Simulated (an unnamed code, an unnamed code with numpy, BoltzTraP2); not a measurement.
**AgCl: polar coupling, polarons and model mobilities**

Wanted: Fröhlich constants, polaron energies and a first estimate of mobilities in AgCl. The cell was relaxed beforehand at this level; its volume lies 10.1 % under that of the starting entry.

Calculated with the unnamed code; DFT LDA, scalar-relativistic, plane waves, PAW.

Most raw output is cut from this account.

### Step 1. The structure

The structure is orthorhombic, space group Cmcm (No. 63). Conventional cell: a = 3.661 Å, b = 10.636 Å, c = 3.768 Å, α = 90.00°, β = 90.00°, γ = 90.00°. Nearest to Ag lie 7 Cl at 2.65 to 3.11 Å and 2 Ag at 2.85 Å. Nearest to Cl lie 7 Ag at 2.65 to 3.11 Å. Farther neighbours and most contacts between anions are not listed.

### Step 2. Tighter thresholds

The runs that follow take small differences, which need a base closer to rest than an ordinary relaxation gives.

File input.yaml:

```yaml
crystal:
  lattice:
    - [1.8303371797, -5.317914209, 0.0]
    - [1.8303371797, 5.317914209, 0.0]
    - [0.0, 0.0, 3.7676414255]
  atoms:
    - { symbol: Ag, position: [0.3996042228, 0.6003957772, 0.75] }
    - { symbol: Ag, position: [0.6003957772, 0.3996042228, 0.25] }
    - { symbol: Cl, position: [0.8634784643, 0.1365215357, 0.25] }
    - { symbol: Cl, position: [0.1365215357, 0.8634784643, 0.75] }
kpoints:
  mp_grid: { grid: [10, 10, 10] }
hamiltonian:
  xc: lda
scf:
  occupations: { method: fixed }
output:
  forces: true
  stress: true
  eigenvalues: true
relax:
  adjacent_minimum: "off"
  f_tol: 0.001
  max_steps: 60
  cell: { stress_tol: 0.01 }
```

Command:

```console
$ dft run input.yaml --threads 2 --pin off --max-ram 5120MiB --backend cpu --events-out ev --progress --plain --runs-dir out
```

It took 41 s on 2 threads of Intel Xeon Platinum 8488C (Sapphire Rapids), shared host; peak memory 0.66 GiB.

Little changed from the start: no atom moved by 0.005 Å and no cell edge by 0.1 %.

Numbers from this step:

* free energy: -17005.8219 eV
* pressure: 4.65e-4 GPa
* energy per atom: -4251.4555 eV
* volume per atom: 18.34 Å³
* VBM k: 0.2, 0.3, 0
* CBM k: 0, 0, 0
* gap on the ground-state mesh: 0.2786 eV
* direct gap on the ground-state mesh: 1.847 eV

### Step 3. Effective masses

Central differences along 13 directions give the curvature at each extremum. Two step lengths are used, which the caption names.

File input.yaml:

```yaml
crystal:
  lattice:
    - [1.8316253848, -5.31462781, 0.0]
    - [1.8316253848, 5.31462781, 0.0]
    - [0.0, 0.0, 3.7674535672]
  atoms:
    - { symbol: Ag, position: [0.3996403284, 0.6003596716, 0.75] }
    - { symbol: Ag, position: [0.6003596716, 0.3996403284, 0.25] }
    - { symbol: Cl, position: [0.8634009932, 0.1365990068, 0.25] }
    - { symbol: Cl, position: [0.1365990068, 0.8634009932, 0.75] }
kpoints:
  mp_grid: { grid: [10, 10, 10] }
hamiltonian:
  xc: lda
scf:
  occupations: { method: gaussian, width: 0.01 }
  n_extra_bands: 10
output:
  eigenvalues: true
  eigenstates:
    kpoints:
      - [0.0, 0.0, 0.0]
      - [0.002332098, 0.002332098, 0.0]
      - [-0.006766794, 0.006766794, 0.0]
      - [0.0, 0.0, 0.004796871]
      - [-0.003135804, 0.006433888, 0.0]
      - [0.006433888, -0.003135804, 0.0]
      - [0.001649042, 0.001649042, 0.0033919]
      - [0.001649042, 0.001649042, -0.0033919]
      [... 151 more points cut here ...]
checkpoint:
  read: start.run
  write: ck
  compress: false
  write_wavefunctions: false
  write_every: 100000
```

Elapsed: 12 s, on 2 threads; peak memory 0.64 GiB.

Numbers from this step:

```yaml
gap: 0.2744 eV
least_direct_gap_at_the_extrema: 1.847 eV
```

Principal masses from central differences at 0.008 and 0.03 1/Å; none where several bands meet, where no mass tensor could be fitted or where the gap at the point is too small for a parabola. Band extrema:

```tsv
band	point	k1	k2	k3	valleys in the zone	degeneracy	E - E_VBM (eV)	direct gap there (eV)	m1 (m_e)	m2 (m_e)	m3 (m_e)	DOS mass of one valley (m_e)	conductivity mass (m_e)	non-parabolicity (1/eV)
conduction	Γ	0	0	0	1	1	0.2744	1.847	0.202	0.205	0.347	0.243	0.236	-
valence	Γ-SIGMA_0 0.87	0.2439	0.2439	0	2	1	0	2.644	0.461	0.692	7.97	1.37	0.802	-
valence	Z	0	0	-0.5	1	2	-0.1192	4.463	-	-	-	-	-	-
```

The refined gap is 0.274 eV, 4 meV under the value on the ground-state mesh, which misses an extremum.

### Step 4. Deformation potentials

Levels of different cells share no zero. Differences between bands need none; single edges are taken against the potential at the nuclei and a deep semicore band.

This step: DFT LDA, scalar-relativistic, plane waves, PAW (unnamed code with numpy post-processing).

Numbers from this step:

```yaml
modulus_for_uniform_scaling_voigt: 76.8 GPa
conduction_volume_potential: -4.55 eV, from the deepest semicore band
valence_volume_potential: -3.769 eV, from the deepest semicore band
longitudinal_constants: 108.1, 77.3, 103.4 GPa, along x, y and z of the run's Cartesian frame, ions relaxed
effective_acoustic_potentials: 4.96, 4.31 eV, electrons and holes, as the scattering model takes them: the volume part, with a shear part where a uniaxial potential or b and d were obtained; below cubic symmetry the r.m.s. over the strain directions that were run, each counted once
bulk_modulus: 68.5 GPa
volume_deformation_potential_of_the_gap: -0.781 eV, dE_gap/dlnV
pressure_coefficient_of_the_gap: 16.3 meV/GPa
```

Central differences at +-0.005; hydro per unit volume strain; mean over a degenerate set; potential at the nuclei: smooth potential under a Gaussian of 0.2 Å, mean over atoms; neither reference gives absolute potentials. Deformation, by row:

```tsv
strain	band	point	kx (Å⁻¹)	ky (Å⁻¹)	kz (Å⁻¹)	dE/d(strain), from the electrostatic potential at the nuclei (eV)	the same from the deepest semicore band (eV)	lowest branch less the mean (eV)	highest branch less the mean (eV)
hydro	conduction	Γ	0	0	0	-4.533	-4.55	-	-
hydro	valence	Γ-SIGMA_0 0.87	-0.837	0	0	-3.752	-3.769	-	-
xx	conduction	Γ	0	0	0	-6.338	-6.153	-	-
xx	valence	Γ-SIGMA_0 0.87	-0.837	0	0	-5.451	-5.267	-	-
yy	conduction	Γ	0	0	0	-1.786	-1.862	-	-
yy	valence	Γ-SIGMA_0 0.87	-0.837	0	0	-0.627	-0.703	-	-
zz	conduction	Γ	0	0	0	-5.462	-5.702	-	-
zz	valence	Γ-SIGMA_0 0.87	-0.837	0	0	-5.002	-5.241	-	-
```

One per cent more volume, by uniform scaling, moves the gap of 0.27 eV by -8 meV.

### Step 5. Linear response at Γ

The response to fields and displacements at Γ gives ε∞, the Born charges and the optical modes.

This step: DFT LDA, scalar-relativistic, plane waves, PAW (unnamed code).

input.yaml, the sections that differ from step 3:

```yaml
scf:
  occupations: { method: fixed }
output:
  eigenvalues: true
phonons:
  method: dfpt
  dielectric: true
  rigid_motions: translations
# crystal, kpoints, hamiltonian: as in step 3
# checkpoint: removed
```

The job ended after 10 min (2 threads; peak memory 3.9 GiB).

This step gave:

* point group: mmm

ε∞:

```
6.77 0.00 0.00
0.00 5.91 0.00
0.00 0.00 6.43
```

ε₀ (ions relaxed, fixed cell):

```
11.87  0.00  0.00
 0.00 33.76  0.00
 0.00  0.00 10.94
```

Born charge (rows field, columns displacement) (e), principal values of the symmetric part by kind of site:

```tsv
atom	atoms with these values	low	middle	high	mean
Ag1	2	1.34	1.35	1.54	1.41
Cl3	2	-1.54	-1.35	-1.34	-1.41
```

In full for Cl3:

```
-1.54  0.00  0.00
 0.00 -1.35  0.00
 0.00  0.00 -1.34
```

No LO-TO term; unit eigenvectors of the mass-weighted matrix. Modes at Γ, with each element's share of the kinetic energy:

```tsv
mode	frequency (cm⁻¹)	symmetry	Ag %	Cl %
1	0.0	-	75	25
2	0.0	-	75	25
3	0.0	-	75	25
4	32.8	B1g	84	16
5	57.4	B2u	25	75
6	77.0	B3g	86	14
7	90.2	Ag	98	2
8	141.4	B1u	25	75
9	152.9	B3u	25	75
10	158.2	B1g	16	84
11	197.1	-	2	98
12	197.2	-	14	86
```

Displacements in mode 4 (32.8 cm⁻¹), the largest set to 1:
```
Ag1 -1.00  0.00  0.00
Ag2  1.00  0.00  0.00
Cl3 -0.76  0.00  0.00
Cl4  0.76  0.00  0.00
```

Displacements in mode 10 (158.2 cm⁻¹), the largest set to 1:
```
Ag1  0.25  0.00  0.00
Ag2 -0.25  0.00  0.00
Cl3 -1.00  0.00  0.00
Cl4  1.00  0.00  0.00
```

The ions raise the dielectric constant from 6.37 to 18.9, as means over the axes. At Γ itself the modes leave out the LO-TO term; with it the longitudinal polar modes lie above their transverse partners.

### Step 6. Models fed with these numbers

The masses and dielectric data now enter closed formulas: Feynman's polaron for polar coupling, and, with the potentials and the stiffness, relaxation times for acoustic, polar and impurity scattering.

This step: DFT LDA, scalar-relativistic, plane waves, PAW (unnamed code with numpy post-processing).

This step gave:

```yaml
electron_hydrogenic_level: 9.04 meV, effective-mass donor or acceptor, conductivity mass and static constant
electron_bohr_radius: 42.3 Å
hole_hydrogenic_level: 30.7 meV, effective-mass donor or acceptor, conductivity mass and static constant
hole_bohr_radius: 12.4 Å
wannier_exciton_binding: 61.1, 6.98 meV, with eps_inf and with eps_static
```

Parabolic valleys; elastic rates added, polar scattering with in-scattering (Rode's ladder). Electrons at 300 K, model:

```tsv
n = N_ionised (cm^-3)	mobility (cm²/Vs)	|S| (uV/K)	conductivity (S/cm)	power factor (uW/cm K²)
1.00e15	134	907	0.0215	0.0177
1.00e16	134	709	0.215	0.108
1.00e17	132	512	2.11	0.555
1.00e18	126	323	20.3	2.11
1.00e19	137	151	219	4.99
1.00e20	193	41	3090	5.28
```

Isotropic Froehlich model, one effective LO mode; binding, v, w, mass and radius near 0 K, while the mobility takes v and w at 300 K. Polarons, by row:

```tsv
carrier	Froehlich alpha	alpha hw (meV)	Feynman binding energy (meV)	v	w	model mass v²/w² (band masses)	radius (Å)	Hellwarth mobility at 300 K (cm²/Vs)
electron	1.28	27.8	28.4	3.1	2.78	1.24	59.9	103
hole	3.04	65.9	69.2	3.39	2.49	1.85	15.8	9.2
```

300 K, model. Table of mobility, electron, mobility by carriers:

```tsv
carriers (cm^-3)	mobility, electron, mobility (cm²/Vs)
1.0e15	134
1.0e16	134
1.0e17	132
1.0e18	126
1.0e19	137
1.0e20	193
```

Models at n = N_ionised = 1e16 cm^-3; no intervalley or optical deformation scattering. The electron mobility by temperature; values in cm²/Vs:

```tsv
temperature (K)	Hellwarth polaron	acoustic	polar optical	impurity	total
100	364	43900	989	44600	896
150	195	23900	359	71200	345
200	143	15500	218	1.0e5	212
300	103	8460	137	1.6e5	134
400	86	5490	110	2.4e5	107
500	75.7	3930	95.2	3.1e5	92.2
700	63.5	2370	79.2	4.8e5	75.6
```

Models at n = N_ionised = 1e16 cm^-3; no intervalley or optical deformation scattering. Table of hole mobility, Hellwarth polaron by temperature:

```tsv
temperature (K)	hole mobility, Hellwarth polaron (cm²/Vs)
100	28.8
150	15.8
200	12
300	9.2
400	7.98
500	7.24
700	6.34
```

Formulas: α = (e²/4πε₀ħ)(1/ε∞ − 1/ε₀)√(m/2ħω) with the density-of-states mass of one valley; Feynman's variational v and w at temperature (Ōsaka), with Hellwarth's mobility on the conductivity mass; acoustic rate ∝ D² kT g(E)/C; Brooks–Herring impurities; elastic rates added at each energy, and the polar term solved with its in-scattering on Rode's ladder of energies E ± ħω; hydrogenic level 13.6 eV · m/ε₀² on the conductivity mass. The relaxation-time rows were computed again from the same inputs, since a first pass had left out the in-scattering and read low.

The models took:

| Property | Result |
| --- | --- |
| masses from | DFT LDA, scalar-relativistic, plane waves, PAW  |
| coupling from | DFT LDA, scalar-relativistic, plane waves, PAW  |
| ε∞ | 6.371  |
| ε static | 18.85  |
| LO energy | 21.66 meV, effective (Hellwarth-Biaggio B) |
| longitudinal modulus | 96.3 GPa |
| potential reference | deepest semicore band  |
| electron DOS mass | 0.243 m_e, one valley and band |
| electron conductivity mass | 0.236 m_e |
| electron valleys or bands | 1  |
| electron deformation potential | 4.96 eV (0.5 at least) |
| hole DOS mass | 1.37 m_e, one valley and band |
| hole conductivity mass | 0.802 m_e |
| hole valleys or bands | 2  |

### Step 7. What came out

| Quantity | Value |
| --- | --- |
| electron polaron | α = 1.28, binding 28.4 meV, Hellwarth mobility (polar modes) 103 cm²/Vs at 300 K |
| hole polaron | α = 3.04, binding 69.2 meV, Hellwarth mobility (polar modes) 9.2 cm²/Vs at 300 K |
| electron mobility, model, 300 K, 1e17 cm⁻³ | 132 cm²/Vs |
| electron hydrogenic level | 9.04 meV, effective-mass donor or acceptor, conductivity mass and static constant |
| electron bohr radius | 42.3 Å |
| hole hydrogenic level | 30.7 meV, effective-mass donor or acceptor, conductivity mass and static constant |
| hole bohr radius | 12.4 Å |
| Wannier exciton binding | 61.1, 6.98 meV, with eps_inf and with eps_static |

What this shows: The relaxation-time mobilities include in-scattering, computed again from the inputs after a first pass without it. Both carriers couple with intermediate strength, and form large polarons of raised mass. No relaxation-time mobility is given for the hole: its polar coupling is too strong for a scattering picture. The continuum model cannot tell whether a carrier traps itself on a few atoms, as holes do in many halides and oxides. With so small a gap the lightly doped rows ignore the carriers excited across it. Two models stand side by side: the polaron model dresses the carrier and counts polar modes alone, while the relaxation-time model keeps the bare mass and adds acoustic and impurity scattering, so their mobilities need not agree. Hellwarth's formula also reads low where kT is well under the phonon energy, by about 3kT/2ħω. For electrons at 300 K and 1e16 cm⁻³ the polar optical scattering limits the model's mobility. The pressure coefficient in the table follows from the strain along each axis, since pressure strains this cell unevenly. The masses differ strongly by direction, which one averaged mobility hides. These are closed-form models on parabolic, isotropic bands, good for trends. They leave out intervalley, optical deformation and piezoelectric scattering, so where polar coupling is weak the mobilities can be several times too high, for holes up to ten times. Semilocal functionals usually give gaps that are too small, and light masses that are too light along with them. Spin–orbit coupling is left out, which can shift and split bands of the heavier elements. Below cubic symmetry pressure strains the axes unequally, so the pressure coefficient is built from the potentials along the axes and differs from −a/B.

[Launcher and loader lines and one remark on files are left out of these logs.]

[Logs are printed without paths, hosts, clocks, repeated set-up lines and the standing remarks that a program may print on its own settings, such as how far it seeks lower states.]

[Hosts, paths, dates, database ids (printed as entryN), source tags and the programs' standing remarks are cut or masked in the printed files.]
